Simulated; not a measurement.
# Charge state +2 of Si_i (6-fold void) in Si3N4 (P6_3/m)

Wanted: the geometry of Si_i (6-fold void) at charge +2 in Si3N4 (P6_3/m), and the states that it brings. We take a cell of 126 host atoms with 1 Si put in.

Method: plane-wave PAW DFT, PBEsol; relaxation and single points of a defect supercell at fixed charge in a uniform background.

## (1) The starting structure

The cell holds 127 atoms: 55 Si and 72 N. Cell: a = 13.206 Å, b = 13.206 Å, c = 8.731 Å, α = 90.0°, β = 90.0°, γ = 120.0°. It derives from Si3N4 (space group P6_3/m). Nearest the centre at fractional (0.000, 1.000, 0.667): Si127 at 0.00 Å, N117 at 2.52 Å, N121 at 2.52 Å, N112 at 2.52 Å, N76 at 2.52 Å, N69 at 2.52 Å, N84 at 2.52 Å, Si102 at 2.79 Å. The cell carries charge +2.

Known beforehand: the electronic dielectric constant, (4.29, 4.29, 4.37), and the static one, (8.29, 8.29, 8.25), from a response run on this crystal (DFPT, PBEsol) at that run's own cell.

The cell's shortest repeat is 8.7 Å.

## (2) Relaxing the atoms, PBEsol

Each atom starts 0.05 Å or so off its site in a random direction: a symmetric start keeps its symmetry, and would miss off-centre moves and Jahn–Teller distortions. Forces are taken at one point at (¼, ¼, ¼). The cell holds 2 electrons fewer than the neutral one, with a uniform background that keeps it neutral on the whole.

Contents of qp2.relax/input.yaml:

```yaml
crystal:
  lattice:
    - [11.43668588, 6.60297367, 0.0]
    - [-11.43668588, 6.60297367, 0.0]
    - [0.0, 0.0, 8.73076733]
  atoms:
    - { symbol: Si, position: [0.01950046, 0.80655545, 0.25] }
    - { symbol: Si, position: [0.3528338, 0.47322211, 0.25] }
    - { symbol: Si, position: [0.68616713, 0.13988878, 0.25] }
    - { symbol: Si, position: [0.21294502, 0.01950046, 0.08333333] }
    - { symbol: Si, position: [0.54627835, 0.68616713, 0.08333333] }
    - { symbol: Si, position: [0.87961168, 0.3528338, 0.08333333] }
    - { symbol: Si, position: [0.13988878, 0.45372165, 0.08333333] }
    - { symbol: Si, position: [0.47322211, 0.12038832, 0.08333333] }
    - { symbol: Si, position: [0.80655545, 0.78705498, 0.08333333] }
    - { symbol: Si, position: [0.19344455, 0.21294502, 0.25] }
    - { symbol: Si, position: [0.52677789, 0.87961168, 0.25] }
    - { symbol: Si, position: [0.86011122, 0.54627835, 0.25] }
    - { symbol: Si, position: [0.12038832, 0.6471662, 0.25] }
    - { symbol: Si, position: [0.45372165, 0.31383287, 0.25] }
    - { symbol: Si, position: [0.78705498, 0.98049954, 0.25] }
    - { symbol: Si, position: [0.31383287, 0.86011122, 0.08333333] }
    - { symbol: Si, position: [0.6471662, 0.52677789, 0.08333333] }
    - { symbol: Si, position: [0.98049954, 0.19344455, 0.08333333] }
    - { symbol: "N", position: [0.0, 0.66666667, 0.25] }
    - { symbol: "N", position: [0.33333333, 0.33333333, 0.25] }
    - { symbol: "N", position: [0.66666667, 0.0, 0.25] }
    - { symbol: "N", position: [0.0, 0.33333333, 0.08333333] }
    - { symbol: "N", position: [0.33333333, 0.0, 0.08333333] }
    - { symbol: "N", position: [0.66666667, 0.66666667, 0.08333333] }
    - { symbol: "N", position: [0.21345843, 0.45653274, 0.25] }
    - { symbol: "N", position: [0.54679176, 0.12319941, 0.25] }
    - { symbol: "N", position: [0.8801251, 0.78986608, 0.25] }
    - { symbol: "N", position: [0.09025902, 0.8801251, 0.08333333] }
    - { symbol: "N", position: [0.42359235, 0.54679176, 0.08333333] }
    - { symbol: "N", position: [0.75692569, 0.21345843, 0.08333333] }
    - { symbol: "N", position: [0.12319941, 0.57640765, 0.08333333] }
    - { symbol: "N", position: [0.45653274, 0.24307431, 0.08333333] }
    - { symbol: "N", position: [0.78986608, 0.90974098, 0.08333333] }
    - { symbol: "N", position: [0.21013392, 0.09025902, 0.25] }
    - { symbol: "N", position: [0.54346726, 0.75692569, 0.25] }
    - { symbol: "N", position: [0.87680059, 0.42359235, 0.25] }
    - { symbol: "N", position: [0.1198749, 0.21013392, 0.08333333] }
    - { symbol: "N", position: [0.45320824, 0.87680059, 0.08333333] }
    - { symbol: "N", position: [0.78654157, 0.54346726, 0.08333333] }
    - { symbol: "N", position: [0.24307431, 0.78654157, 0.25] }
    - { symbol: "N", position: [0.57640765, 0.45320824, 0.25] }
    - { symbol: "N", position: [0.90974098, 0.1198749, 0.25] }
    - { symbol: Si, position: [0.01950046, 0.80655545, 0.58333333] }
    - { symbol: Si, position: [0.3528338, 0.47322211, 0.58333333] }
    - { symbol: Si, position: [0.68616713, 0.13988878, 0.58333333] }
    - { symbol: Si, position: [0.21294502, 0.01950046, 0.41666667] }
    - { symbol: Si, position: [0.54627835, 0.68616713, 0.41666667] }
    - { symbol: Si, position: [0.87961168, 0.3528338, 0.41666667] }
    - { symbol: Si, position: [0.13988878, 0.45372165, 0.41666667] }
    - { symbol: Si, position: [0.47322211, 0.12038832, 0.41666667] }
    - { symbol: Si, position: [0.80655545, 0.78705498, 0.41666667] }
    - { symbol: Si, position: [0.19344455, 0.21294502, 0.58333333] }
    - { symbol: Si, position: [0.52677789, 0.87961168, 0.58333333] }
    - { symbol: Si, position: [0.86011122, 0.54627835, 0.58333333] }
    - { symbol: Si, position: [0.12038832, 0.6471662, 0.58333333] }
    - { symbol: Si, position: [0.45372165, 0.31383287, 0.58333333] }
    - { symbol: Si, position: [0.78705498, 0.98049954, 0.58333333] }
    - { symbol: Si, position: [0.31383287, 0.86011122, 0.41666667] }
    - { symbol: Si, position: [0.6471662, 0.52677789, 0.41666667] }
    - { symbol: Si, position: [0.98049954, 0.19344455, 0.41666667] }
    - { symbol: "N", position: [0.0, 0.66666667, 0.58333333] }
    - { symbol: "N", position: [0.33333333, 0.33333333, 0.58333333] }
    - { symbol: "N", position: [0.66666667, 0.0, 0.58333333] }
    - { symbol: "N", position: [0.0, 0.33333333, 0.41666667] }
    - { symbol: "N", position: [0.33333333, 0.0, 0.41666667] }
    - { symbol: "N", position: [0.66666667, 0.66666667, 0.41666667] }
    - { symbol: "N", position: [0.21345843, 0.45653274, 0.58333333] }
    - { symbol: "N", position: [0.54679176, 0.12319941, 0.58333333] }
    - { symbol: "N", position: [0.8801251, 0.78986608, 0.58333333] }
    - { symbol: "N", position: [0.09025902, 0.8801251, 0.41666667] }
    - { symbol: "N", position: [0.42359235, 0.54679176, 0.41666667] }
    - { symbol: "N", position: [0.75692569, 0.21345843, 0.41666667] }
    - { symbol: "N", position: [0.12319941, 0.57640765, 0.41666667] }
    - { symbol: "N", position: [0.45653274, 0.24307431, 0.41666667] }
    - { symbol: "N", position: [0.78986608, 0.90974098, 0.41666667] }
    - { symbol: "N", position: [0.21013392, 0.09025902, 0.58333333] }
    - { symbol: "N", position: [0.54346726, 0.75692569, 0.58333333] }
    - { symbol: "N", position: [0.87680059, 0.42359235, 0.58333333] }
    - { symbol: "N", position: [0.1198749, 0.21013392, 0.41666667] }
    - { symbol: "N", position: [0.45320824, 0.87680059, 0.41666667] }
    - { symbol: "N", position: [0.78654157, 0.54346726, 0.41666667] }
    - { symbol: "N", position: [0.24307431, 0.78654157, 0.58333333] }
    - { symbol: "N", position: [0.57640765, 0.45320824, 0.58333333] }
    - { symbol: "N", position: [0.90974098, 0.1198749, 0.58333333] }
    - { symbol: Si, position: [0.01950046, 0.80655545, 0.91666667] }
    - { symbol: Si, position: [0.3528338, 0.47322211, 0.91666667] }
    - { symbol: Si, position: [0.68616713, 0.13988878, 0.91666667] }
    - { symbol: Si, position: [0.21294502, 0.01950046, 0.75] }
    - { symbol: Si, position: [0.54627835, 0.68616713, 0.75] }
    - { symbol: Si, position: [0.87961168, 0.3528338, 0.75] }
    - { symbol: Si, position: [0.13988878, 0.45372165, 0.75] }
    - { symbol: Si, position: [0.47322211, 0.12038832, 0.75] }
    - { symbol: Si, position: [0.80655545, 0.78705498, 0.75] }
    - { symbol: Si, position: [0.19344455, 0.21294502, 0.91666667] }
    - { symbol: Si, position: [0.52677789, 0.87961168, 0.91666667] }
    - { symbol: Si, position: [0.86011122, 0.54627835, 0.91666667] }
    - { symbol: Si, position: [0.12038832, 0.6471662, 0.91666667] }
    - { symbol: Si, position: [0.45372165, 0.31383287, 0.91666667] }
    - { symbol: Si, position: [0.78705498, 0.98049954, 0.91666667] }
    - { symbol: Si, position: [0.31383287, 0.86011122, 0.75] }
    - { symbol: Si, position: [0.6471662, 0.52677789, 0.75] }
    - { symbol: Si, position: [0.98049954, 0.19344455, 0.75] }
    - { symbol: "N", position: [0.0, 0.66666667, 0.91666667] }
    - { symbol: "N", position: [0.33333333, 0.33333333, 0.91666667] }
    - { symbol: "N", position: [0.66666667, 0.0, 0.91666667] }
    - { symbol: "N", position: [0.0, 0.33333333, 0.75] }
    - { symbol: "N", position: [0.33333333, 0.0, 0.75] }
    - { symbol: "N", position: [0.66666667, 0.66666667, 0.75] }
    - { symbol: "N", position: [0.21345843, 0.45653274, 0.91666667] }
    - { symbol: "N", position: [0.54679176, 0.12319941, 0.91666667] }
    - { symbol: "N", position: [0.8801251, 0.78986608, 0.91666667] }
    - { symbol: "N", position: [0.09025902, 0.8801251, 0.75] }
    - { symbol: "N", position: [0.42359235, 0.54679176, 0.75] }
    - { symbol: "N", position: [0.75692569, 0.21345843, 0.75] }
    - { symbol: "N", position: [0.12319941, 0.57640765, 0.75] }
    - { symbol: "N", position: [0.45653274, 0.24307431, 0.75] }
    - { symbol: "N", position: [0.78986608, 0.90974098, 0.75] }
    - { symbol: "N", position: [0.21013392, 0.09025902, 0.91666667] }
    - { symbol: "N", position: [0.54346726, 0.75692569, 0.91666667] }
    - { symbol: "N", position: [0.87680059, 0.42359235, 0.91666667] }
    - { symbol: "N", position: [0.1198749, 0.21013392, 0.75] }
    - { symbol: "N", position: [0.45320824, 0.87680059, 0.75] }
    - { symbol: "N", position: [0.78654157, 0.54346726, 0.75] }
    - { symbol: "N", position: [0.24307431, 0.78654157, 0.91666667] }
    - { symbol: "N", position: [0.57640765, 0.45320824, 0.91666667] }
    - { symbol: "N", position: [0.90974098, 0.1198749, 0.91666667] }
    - { symbol: Si, position: [0.0, 1.0, 0.666667] }
  host:
    repeats: [1, 1, 3]
    atoms:
      - { symbol: Si, position: [0.01950046, 0.80655545, 0.75] }
      - { symbol: Si, position: [0.3528338, 0.47322211, 0.75] }
      # ... 40 more atoms of the perfect host
total_charge: 2
basis:
  ecutwfc: 420
  xc_grid: 2
hamiltonian:
  xc: pbesol
  pseudopotentials: { kind: paw, paw: { folder: soft_1 }, xc_functional: pbe }
kpoints:
  mp_grid: { grid: [1, 1, 1], shift: [0.25, 0.25, 0.25] }
scf:
  occupations: { method: fixed }
  max_iter: 80
output:
  forces: true
  charged_corrections:
    epsilon: [4.29, 4.29, 4.37]
    static_epsilon: [8.29, 8.29, 8.25]
    defect_position: [0.0, 1.0, 0.666667]
relax:
  f_tol: 0.02
  max_steps: 80
  random_displacement: { amplitude: 0.05, seed: 1158 }
checkpoint:
  write: "../qp2.relax.run"
  compress: false
  write_wavefunctions: true
  write_every: 100000
```

On the command line:

```bash
dft run input.yaml --threads 4 --pin off --max-ram 15073MiB --backend cpu --events-out ev --progress --plain --runs-dir out
```

Numbers of over 12 decimals in the logs are rounded to 6 here.

Log:

```text
[... repeated set-up lines and file paths are left out, and long positions are rounded to six places ...]
Engine: dft, aarch64-unknown-linux-gnu
Pseudopotentials: kind: paw
Pseudopotential: Si, paw, valence charge 4, recommended cutoff 420 eV (normal), soft_1/Si.paw
Pseudopotential: N, paw, valence charge 5, recommended cutoff 420 eV (normal), soft_1/N.paw
Functional definition: PBEsol
  exchange = pbesol_x
  correlation = pbesol_c
Crystal: 127 atoms, lattice volume = 1318.628 Å³
Basis set: ecut = 420 eV, 25805 PW (Γ), exchange–correlation on 180×180×120 points (8 copies of the dense FFT grid, shifted against one another)
Bands: 416, of which v1, the nominal top of the filled ones, is band 289 counted from 1 (288 counted from 0)
Symmetry: 1 space group operations
k-points: 1
Non-local potential: Si, projectors of the file, l = 0: 2, l = 1: 2, l = 2: 1
Non-local potential: N, projectors of the file, l = 0: 2, l = 1: 2, l = 2: 1
PAW form: soft (Blöchl's): semilocal exchange-correlation on the pseudo side does not see the compensation charge
PAW frozen core: Si, regenerated for the run's functional, and the local potential with it (the file was generated under x = pbe(κ = 0.804, μ = 0.219515), c = pbe(β = 0.066725))
PAW frozen core: N, regenerated for the run's functional, and the local potential with it (the file was generated under x = pbe(κ = 0.804, μ = 0.219515), c = pbe(β = 0.066725))
PAW one-centre angular grid: Si, 110 points (default); XC on 64 Gauss nodes
PAW one-centre angular grid: N, 110 points (default); XC on 64 Gauss nodes
Initial density: superposition of atomic densities (chi_scale 0.1, normalization cell, long waves kept (reshape's long-wave potential 0.21 eV rms))
Initial wavefunctions: pseudopotential atomic-orbital guess
Functional: x = pbesol(κ = 0.804, μ = 0.123457), c = pbesol(β = 0.046)
SCF iter   1: F=—  HF=-61697.193663 eV  |F-HF|=—  |Δ(HF+E_count)|=         —  Δρ=1.51e-1  dr2=3.21e2  ethr=3.10e-3  ⟨swp⟩=6.0  Hψ=1654  notcnv=0  defer=125
preconditioner: auto → Resta (q_TF=auto, 2.378 Å⁻¹)  ε∞=3.6  [insulator: Δε(μ)=3.393 eV  Ē_g=15.315 eV  n_scr=282 (ndim 8)  ℏωp=24.6 eV  f_vac=0.008  ε∞_Penn≈3.6]
SCF iter   2: F=—  HF=-61599.887236 eV  |F-HF|=—  |Δ(HF+E_count)|=    9.73e1  Δρ=4.89e-2  dr2=1.80e1  ethr=3.10e-3  ⟨swp⟩=4.0  Hψ=943  notcnv=0  defer=125
SCF iter   3: F=—  HF=-61596.486537 eV  |F-HF|=—  |Δ(HF+E_count)|=    3.40e0  Δρ=2.42e-2  dr2=4.30e0  ethr=3.10e-3  ⟨swp⟩=1.0  Hψ=297  notcnv=0  defer=124
SCF iter   4: F=—  HF=-61595.814506 eV  |F-HF|=—  |Δ(HF+E_count)|=   6.72e-1  Δρ=2.62e-3  dr2=9.45e-2  ethr=7.45e-4  ⟨swp⟩=3.0  Hψ=587  notcnv=0  defer=125
SCF iter   5: F=—  HF=-61595.837114 eV  |F-HF|=—  |Δ(HF+E_count)|=   2.26e-2  Δρ=1.45e-3  dr2=3.11e-2  ethr=1.63e-5  ⟨swp⟩=3.0  Hψ=590  notcnv=0  defer=125
SCF iter   6: F=—  HF=-61595.844778 eV  |F-HF|=—  |Δ(HF+E_count)|=   7.66e-3  Δρ=3.97e-4  dr2=2.58e-3  ethr=5.38e-6  ⟨swp⟩=3.0  Hψ=589  notcnv=0  defer=125
SCF iter   7: F=—  HF=-61595.845987 eV  |F-HF|=—  |Δ(HF+E_count)|=   1.21e-3  Δρ=2.07e-4  dr2=7.14e-4  ethr=4.46e-7  ⟨swp⟩=2.0  Hψ=706  notcnv=0  defer=125
SCF iter   8: F=—  HF=-61595.846357 eV  |F-HF|=—  |Δ(HF+E_count)|=   3.71e-4  Δρ=9.42e-5  dr2=1.46e-4  ethr=1.24e-7  ⟨swp⟩=2.0  Hψ=586  notcnv=0  defer=125
SCF iter   9: F=—  HF=-61595.846457 eV  |F-HF|=—  |Δ(HF+E_count)|=   9.93e-5  Δρ=2.41e-5  dr2=1.03e-5  ethr=2.52e-8  ⟨swp⟩=2.0  Hψ=585  notcnv=0  defer=125
SCF iter  10: F=-61595.846470 eV  HF=-61595.846472 eV  |F-HF|=1.56e-6  |Δ(HF+E_count)|=   1.53e-5  Δρ=1.55e-5  dr2=3.42e-6  ethr=1.73e-9  ⟨swp⟩=4.0  Hψ=1187  notcnv=0
SCF 1 converged in 10 iterations: F = -61595.846470 eV  dr2 = 3.42e-6
  greatest PAW one-centre occupation: 0.818 electrons in one spin orbital (limit 2), on the Si atom at site 126 (counted from 0), in its partial waves of l = 0
relax step   1: F+E_penalty+E_count = -61595.84647047 eV  Δ(F+E_penalty+E_count) = +0.000e0 eV  max|allowed force component| = 3.046e0 eV/Å  Δτ_max = 0.0000 Å  (10 SCF iters, dr2 threshold 1.00e-5 eV, accepted)
[... the SCF cycles and remarks between the steps are left out from here to the last step ...]
relax step   2: F+E_penalty+E_count = -61599.54255756 eV  Δ(F+E_penalty+E_count) = -3.696e0 eV  max|allowed force component| = 1.799e0 eV/Å  Δτ_max = 0.0577 Å  (6 SCF iters, dr2 threshold 1.00e-4 eV, accepted)
relax step   3: F+E_penalty+E_count = -61601.40777899 eV  Δ(F+E_penalty+E_count) = -1.865e0 eV  max|allowed force component| = 1.191e-1 eV/Å  Δτ_max = 0.0694 Å  (6 SCF iters, dr2 threshold 1.00e-4 eV, accepted)
relax step   4: F+E_penalty+E_count = -61601.42240173 eV  Δ(F+E_penalty+E_count) = -1.462e-2 eV  max|allowed force component| = 2.409e-1 eV/Å  Δτ_max = 0.1360 Å  (7 SCF iters, dr2 threshold 8.86e-7 eV, accepted)
relax step   5: F+E_penalty+E_count = -61601.42036565 eV  Δ(F+E_penalty+E_count) = +2.036e-3 eV  max|allowed force component| = 3.201e-1 eV/Å  Δτ_max = 0.0923 Å  (6 SCF iters, dr2 threshold 3.63e-6 eV, rejected (line search))
relax step   6: F+E_penalty+E_count = -61601.43365270 eV  Δ(F+E_penalty+E_count) = -1.125e-2 eV  max|allowed force component| = 6.852e-2 eV/Å  Δτ_max = 0.0450 Å  (8 SCF iters, accepted)
SCF iter   1: F=—  HF=-61601.443940 eV  |F-HF|=—  |Δ(HF+E_count)|=         —  Δρ=1.06e-3  dr2=1.96e-2  ethr=3.55e-5  ⟨swp⟩=6.0  Hψ=802  notcnv=0  defer=125
SCF iter   2: F=—  HF=-61601.439263 eV  |F-HF|=—  |Δ(HF+E_count)|=   4.68e-3  Δρ=4.91e-4  dr2=2.81e-3  ethr=3.40e-6  ⟨swp⟩=3.0  Hψ=645  notcnv=0  defer=125
SCF iter   3: F=—  HF=-61601.438444 eV  |F-HF|=—  |Δ(HF+E_count)|=   8.19e-4  Δρ=1.92e-4  dr2=4.91e-4  ethr=4.86e-7  ⟨swp⟩=2.0  Hψ=586  notcnv=0  defer=125
SCF iter   4: F=—  HF=-61601.438296 eV  |F-HF|=—  |Δ(HF+E_count)|=   1.48e-4  Δρ=4.27e-5  dr2=1.68e-5  ethr=8.49e-8  ⟨swp⟩=2.0  Hψ=512  notcnv=0  defer=123
SCF iter   5: F=—  HF=-61601.437553 eV  |F-HF|=—  |Δ(HF+E_count)|=   7.44e-4  Δρ=1.47e-5  dr2=2.62e-6  ethr=2.91e-9  ⟨swp⟩=2.0  Hψ=584  notcnv=0  defer=121
SCF iter   6: F=—  HF=-61601.437552 eV  |F-HF|=—  |Δ(HF+E_count)|=   2.35e-7  Δρ=4.25e-6  dr2=2.06e-7  ethr=4.53e-10  ⟨swp⟩=2.0  Hψ=584  notcnv=0  defer=121
SCF iter   7: F=-61601.437553 eV  HF=-61601.437553 eV  |F-HF|=1.15e-8  |Δ(HF+E_count)|=   8.71e-8  Δρ=1.56e-6  dr2=3.50e-8  ethr=1.73e-11  ⟨swp⟩=4.0  Hψ=1260  notcnv=0
SCF 7 converged in 7 iterations: F = -61601.437553 eV  dr2 = 3.50e-8
relax step   7: F+E_penalty+E_count = -61601.43755252 eV  Δ(F+E_penalty+E_count) = -3.900e-3 eV  max|allowed force component| = 1.995e-2 eV/Å  Δτ_max = 0.0438 Å  (7 SCF iters, accepted)
NSCF: frozen V_eff on 1 k-points
the band table was solved once a step of the walk had ended and its energy, with any forces and stress, was formed, with the checks that follow a solve (2151 applications of the Hamiltonian). They found nothing against the state; [...]
SCF converged after 7 iterations
Free energy (F): -61601.437553 eV
Harris-Foulkes:  -61601.437553 eV  (|F-HF|=1.15e-8)
Internal energy: -61601.437553 eV  (E = F + TS)
E sigma→0 (E₀):  -61601.437553 eV
Fermi energy:    8.073592 eV
--- Per-component energies (eV) ---
  E_band       = 569.901792
  E_kinetic    = 11960.233271
  E_local      = -17936.460802  (includes V_loc(G=0)·N_el)
  E_nonlocal   = 3690.084937
  E_hartree    = 6303.871098
  E_xc         = -7412.201625
  E_vxc        = -8156.448420  (∫ρ·V_xc dr)
  E_paw        = -36288.552041  (= ΣΔE_a)
  E_vpaw       = -1595.314665  (= ΣTr[D̂ρ^β])
  E_aug_tail   = 0.064502  (compensation charges beyond the density's cutoff)
  E_ewald      = -21922.235845
  E_core_change = 3.758953  (= ΣΔE_core)
  E_smearing   = -0.000000  (= −TS)
  E_closure    = -0.000000  (closes the sum)
  E_deformation_potential = 32.937367  (in the stress; not in F)
  Σ components = -61601.437553   (vs F -61601.437553, Δ=0.00e0)
--- Forces (eV/Å), atoms counted from 1 ---
  atom   1  Si    -0.00063857     0.00813366     0.00400607
  atom   2  Si    -0.00570453    -0.00632720     0.00273212
  [... 66 atoms left out ...]
  atom  69  N      0.00789561    -0.00084202    -0.00504648
  [... 6 atoms left out ...]
  atom  76  N     -0.00235331     0.00068157     0.00345138
  [... 7 atoms left out ...]
  atom  84  N     -0.00515579     0.00767450    -0.00301962
  [... 3 atoms left out ...]
  atom  88  Si     0.00840683     0.01208424     0.00012065
  [... 4 atoms left out ...]
  atom  93  Si     0.00061721     0.00886134     0.00113721
  [... 8 atoms left out ...]
  atom 102  Si     0.00068759    -0.00141518    -0.00248819
  [... 9 atoms left out ...]
  atom 112  N      0.01258595     0.00284013    -0.00072923
  [... 4 atoms left out ...]
  atom 117  N     -0.00888007    -0.01994643     0.00512082
  [... 3 atoms left out ...]
  atom 121  N     -0.00002005    -0.00079388    -0.00463576
  [... 5 atoms left out ...]
  atom 127  Si    -0.01580461    -0.00313508    -0.00562910
  max |Σ_I F_I| component: 5.47e-5 eV/Å
--- Charged-cell corrections in eV (Makov–Payne, q = +2.000 e, ε = [8.290, 8.290, 8.250]) ---
  F (periodic)     = -61601.437553  (uncorrected; the corrections below are reported, never added to it)
  E_corr1          = +0.873158  (monopole, q²α_M/2ε̄L, of the cell on which ε is isotropic)
  F Makov-Payne    = -61600.564395  (F + E_corr1; no measured alignment; for a localised charge, not one spread in a band: unchecked)
  no potential alignment in this run, which stands beside a crystal: run the host's input off dft write-host-input, and read the two finished runs by dft place-levels (neither reads a slab, a wire or a sheet, whose cell leaves a vacuum)
--- Band table (eV) ---
  k-point 0: bands = ["-9.8815", "-9.5454", "-9.5001", "-9.1758", [... 408 left out ...] "17.2686", "17.3054", "17.3135", "17.3343"]
--- Relaxed structure (7 steps of the walk, 6 accepted, 0 SCFs on fresh bases) ---
  F+E_penalty+E_count = -61601.43755252 eV   max|allowed force component| = 1.995e-2 eV/Å
  atoms:
    - { symbol: Si, position: [0.018616, 0.805234, 0.249323] }
    - { symbol: Si, position: [0.352422, 0.473500, 0.249559] }
    [... 66 atoms left out ...]
    - { symbol: N, position: [0.881057, 0.789940, 0.584302] }
    [... 6 atoms left out ...]
    - { symbol: N, position: [0.198014, 0.086208, 0.587633] }
    [... 7 atoms left out ...]
    - { symbol: N, position: [0.911349, 0.115648, 0.585171] }
    [... 3 atoms left out ...]
    - { symbol: Si, position: [0.220082, 0.019730, 0.754036] }
    [... 4 atoms left out ...]
    - { symbol: Si, position: [0.803452, 0.782787, 0.750773] }
    [... 8 atoms left out ...]
    - { symbol: Si, position: [0.974796, 0.197119, 0.752208] }
    [... 9 atoms left out ...]
    - { symbol: N, position: [0.090493, 0.882343, 0.748731] }
    [... 4 atoms left out ...]
    - { symbol: N, position: [0.787750, 0.907539, 0.749516] }
    [... 3 atoms left out ...]
    - { symbol: N, position: [0.113257, 0.199763, 0.746489] }
    [... 5 atoms left out ...]
    - { symbol: Si, position: [0.018681, 1.017274, 0.677549] }
```

The job ended after 3 min (4 threads of Arm Neoverse V2, shared host; peak memory 3 GiB; 12 min of CPU time).

(Part 1 of 2 ends here.)

[Logs are printed without paths, hosts, clocks, repeated set-up lines and the standing remarks that a program may print on its own settings, such as how far it seeks lower states.]

[Hosts, paths, dates, database ids (printed as entryN), source tags and the programs' standing remarks are cut or masked in the printed files.]

[A defect's name tells the site on which it was built; relaxed atoms can leave that site.]

[For some hosts the program warned that the k-mesh of the response run may be too coarse for force constants and the static dielectric constant; such warnings are not shown here.]
